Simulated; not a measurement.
# Angle-resolved view of the (100) face of fcc Rh (8-atom slab), part 3 of 3

Wanted: the bands by layer, the work function or ionisation potential, and valence spectra of the (100) face of fcc Rh (8-atom slab).

DFT, PBEsol, plane-wave PAW, default files, scalar-relativistic.

So far, work function, upper face (eV): step 2 (relaxation) 5.22; step 3 (bands by layer) 5.23.

## (4) Other settings

This step: DFT, PBEsol, plane-wave PAW, default files, scalar-relativistic; changed: crystal.symmetry = {"detect": false}, scf.occupations.method = "gaussian", scf.occupations.width = 0.15.

Some settings are changed to see whether the read-outs move.

The input, input.yaml:

```yaml
crystal:
  lattice:
    - [2.6839652093, 0.0, 0.0]
    - [-2.6839652093, 2.6839652093, 0.0]
    - [0.0, 0.0, 26.28495]
  atoms:
    - { symbol: Rh, position: [1.0, 1.0, 0.7483686322] }
    - { symbol: Rh, position: [1.0, 0.5, 0.6798656037] }
    - { symbol: Rh, position: [1.0, 1.0, 0.6078555876] }
    - { symbol: Rh, position: [1.0, 0.5, 0.536101457] }
    - { symbol: Rh, position: [1.0, 1.0, 0.463898543] }
    - { symbol: Rh, position: [1.0, 0.5, 0.3921444124] }
    - { symbol: Rh, position: [1.0, 1.0, 0.3201343963] }
    - { symbol: Rh, position: [1.0, 0.5, 0.2516313678] }
  symmetry: { detect: false }
kpoints:
  mp_grid: { grid: [20, 20, 1] }
scf:
  occupations: { method: gaussian, width: 0.15 }
  n_extra_bands: 8
hamiltonian:
  xc: pbesol
  pseudopotentials: { kind: paw }
output:
  forces: true
  write_potential: true
  volumetric_format: []
  dos:
    projected: true
    de: 0.05
    e_range: [-30, 12]
    method: { smearing: { sigma: 0.15, scheme: gaussian } }
```

Started as:

```
dft run input.yaml --threads 4 --pin off --max-ram 12288MiB --backend cpu --events-out ev --progress --plain --runs-dir out
```

Numbers of over 12 decimals in the logs are rounded to 6 here.

The log of the run:

```text
[...]
Crystal: 8 atoms, lattice volume = 189.348 Å³
Basis set: ecut = 420 eV, 3763 PW (Γ), exchange–correlation on 36×54×360 points (8 copies of the dense FFT grid, shifted against one another)
Bands: 76, of which v1, the nominal top of the filled ones, is band 68 counted from 1 (67 counted from 0)
Symmetry: 1 space group operations
k-points: 202 of 400 (time reversal used)
[...]
SCF iter   1: F=—  HF=-50707.514875 eV  |F-HF|=—  |Δ(HF+E_count)|=         —  Δρ=1.01e-2  dr2=4.20e-1  ethr=1.77e-3  ⟨swp⟩=7.3  Hψ=67264  notcnv=0
[...]
SCF iter   9: F=-50707.467256 eV  HF=-50707.467256 eV  |F-HF|=2.75e-9  |Δ(HF+E_count)|=   7.87e-8  Δρ=3.82e-6  dr2=3.31e-8  ethr=7.35e-11  ⟨swp⟩=13.6  Hψ=130102  notcnv=0
SCF 1 converged in 9 iterations: F = -50707.467256 eV  dr2 = 3.31e-8
[...]
SCF converged after 9 iterations
Free energy (F): -50707.467256 eV
[...]
Internal energy: -50707.339189 eV  (E = F + TS)
E sigma→0 (E₀):  -50707.403222 eV
Entropy (-TS):   -0.128067 eV (-16.008 meV/atom)
Fermi energy:    10.753267 eV
[...]
--- Forces (eV/Å), atoms counted from 1 ---
  atom   1  Rh     0.00000013     0.00000007     0.00270874
  atom   2  Rh     0.00000015     0.00000000    -0.00514877
  atom   3  Rh     0.00000015     0.00000011    -0.00627291
  atom   4  Rh     0.00000013    -0.00000002    -0.15297526
  atom   5  Rh     0.00000015     0.00000007     0.15297278
  atom   6  Rh     0.00000014    -0.00000000     0.00627321
  atom   7  Rh     0.00000012     0.00000008     0.00515010
  atom   8  Rh     0.00000011    -0.00000001    -0.00270906
  max |Σ_I F_I| component: 1.17e-6 eV/Å
--- Band table (eV; the first three rows and the last of 202) ---
  k-point 0: bands = [... 64 lower, 9.9147, 10.0878, 10.2739, 10.4152, 10.7104, 10.7104, 10.7957, 11.1138, ... 4 higher]
  k-point 1: bands = [... 64 lower, 9.8992, 10.0808, 10.4348, 10.4813, 10.5123, 10.6081, 10.9682, 10.9856, ... 4 higher]
  k-point 2: bands = [... 64 lower, 9.8638, 9.9810, 10.2088, 10.3646, 10.4360, 10.5078, 10.7560, 10.8448, ... 4 higher]
  k-point 201: bands = [... 64 lower, 10.6064, 10.6064, 10.8411, 10.8411, 11.1071, 11.1071, 11.3390, 11.3390, ... 4 higher]
```

Run time: 92 s. Hardware: 4 threads of Arm Neoverse V2, shared host; peak memory 2 GiB.

This step gave:

| Quantity | Value |
| --- | --- |
| free energy | -50707.4673 eV |
| energy at zero smearing | -50707.4032 eV |
| smearing term TS | 0.1281 eV |
| symmetry operations | 1 |
| DOS at the Fermi level | 11.40 states/eV/cell |
| work function, upper face | 5.223 eV |
| work function, lower face | 5.223 eV |

The DOS has structure finer than the step of the table below, so its rows give means over 0.5 eV, whole bins alone (the curve runs from -9.78 to 0.225 eV). Peaks (eV: height): total -5.17: 13.2, -4.08: 11.8, -2.77: 18.0; Rh 4d -5.17: 11.4, -4.08: 11.1, -2.77: 16.9; Rh 5s -5.67: 1.93, -2.77: 0.806; Rh 5p* -4.08: 0.218, -2.77: 0.293, -2.08: 0.271, -1.38: 0.272.

* holds the states left over by the projection beside any projected weight of its own. Table of DOS by E, zero at the Fermi level; means over each step; values in states/eV/cell:

```csv
E (eV),total,Rh 4d,Rh 5s,Rh 5p*
-8.5,1.6e-4,0,1.6e-4,8.5e-7
-8.0,0.0959,2.5e-4,0.0949,6.9e-4
-7.5,0.349,0.00416,0.340,0.00459
-7.0,0.577,0.0221,0.544,0.0111
-6.5,1.29,0.423,0.840,0.0228
-6.0,6.40,4.76,1.58,0.0557
-5.5,12.2,10.2,1.82,0.108
-5.0,12.5,11.0,1.30,0.142
-4.5,10.0,9.20,0.674,0.160
-4.0,10.3,9.67,0.427,0.181
-3.5,9.90,9.19,0.542,0.165
-3.0,14.9,13.9,0.695,0.259
-2.5,13.4,12.4,0.663,0.250
-2.0,11.4,10.7,0.515,0.248
-1.5,11.5,10.7,0.525,0.223
-1.0,12.2,11.5,0.522,0.195
-0.5,11.5,10.8,0.528,0.188
```

The two runs compared:

```csv
quantity,this run,base run,difference
"work function, upper face (eV)",5.2227,5.2259,-0.00320
"work function, lower face (eV)",5.2227,5.2259,-0.00320
DOS at the Fermi level (states/eV/cell),11.396,11.405,-0.00940
```

The work function move by 0.00 eV at most against the base run, so this change doesn't matter for them.

## (5) Outcome

```
work function                                                                 : 5.23 eV
Rh 4d centre of the filled part above −10 eV, from the plotted curve, middle  : -3.10 eV
Rh 4d centre of the filled part above −10 eV, from the plotted curve, layer 1 : -2.39 eV
Rh 4d centre of the filled part above −10 eV, from the plotted curve, layer 3 : -3.12 eV
```

In words: The Fermi level of the (100) face of fcc Rh (8-atom slab) lies 5.23 eV below the vacuum. Only the strongest levels a point were stored, too few to count surface states. At 21.2 eV the valence spectrum has its highest listed peaks within 9.35 eV at 0.4 eV (Rh 4d), 0.9 eV (Rh 4d), 2.0 eV (Rh 4d), 2.8 eV (Rh 4d) and 5.0 eV (Rh 4d). At 1486.7 eV the valence spectrum has its highest listed peaks within 9.35 eV at 0.4 eV (Rh 4d), 0.9 eV (Rh 4d), 2.8 eV (Rh 4d), 4.1 eV (Rh 4d) and 5.0 eV (Rh 4d). The shell named is the one with most of the intensity, cross sections included, not always the one with most states there. Small or evenly spaced maxima in the DOS and spectra can be ripples of the k-mesh or the slab's few quantum-well levels. The slab's own atoms span 13.1 Å, so bulk bands appear as a few quantum-well levels, and states of the two faces can mix.

[Logs are printed without paths, hosts, clocks, repeated set-up lines and the standing remarks that a program may print on its own settings, such as how far it seeks lower states.]

[Hosts, paths, dates, database ids (printed as entryN), source tags and the programs' standing remarks are cut or masked in the printed files.]

[Maps of the electrostatic potential energy from the program leave out the sawtooth potential of an applied field or a dipole correction, so their vacuum need not be flat; work functions include it.]
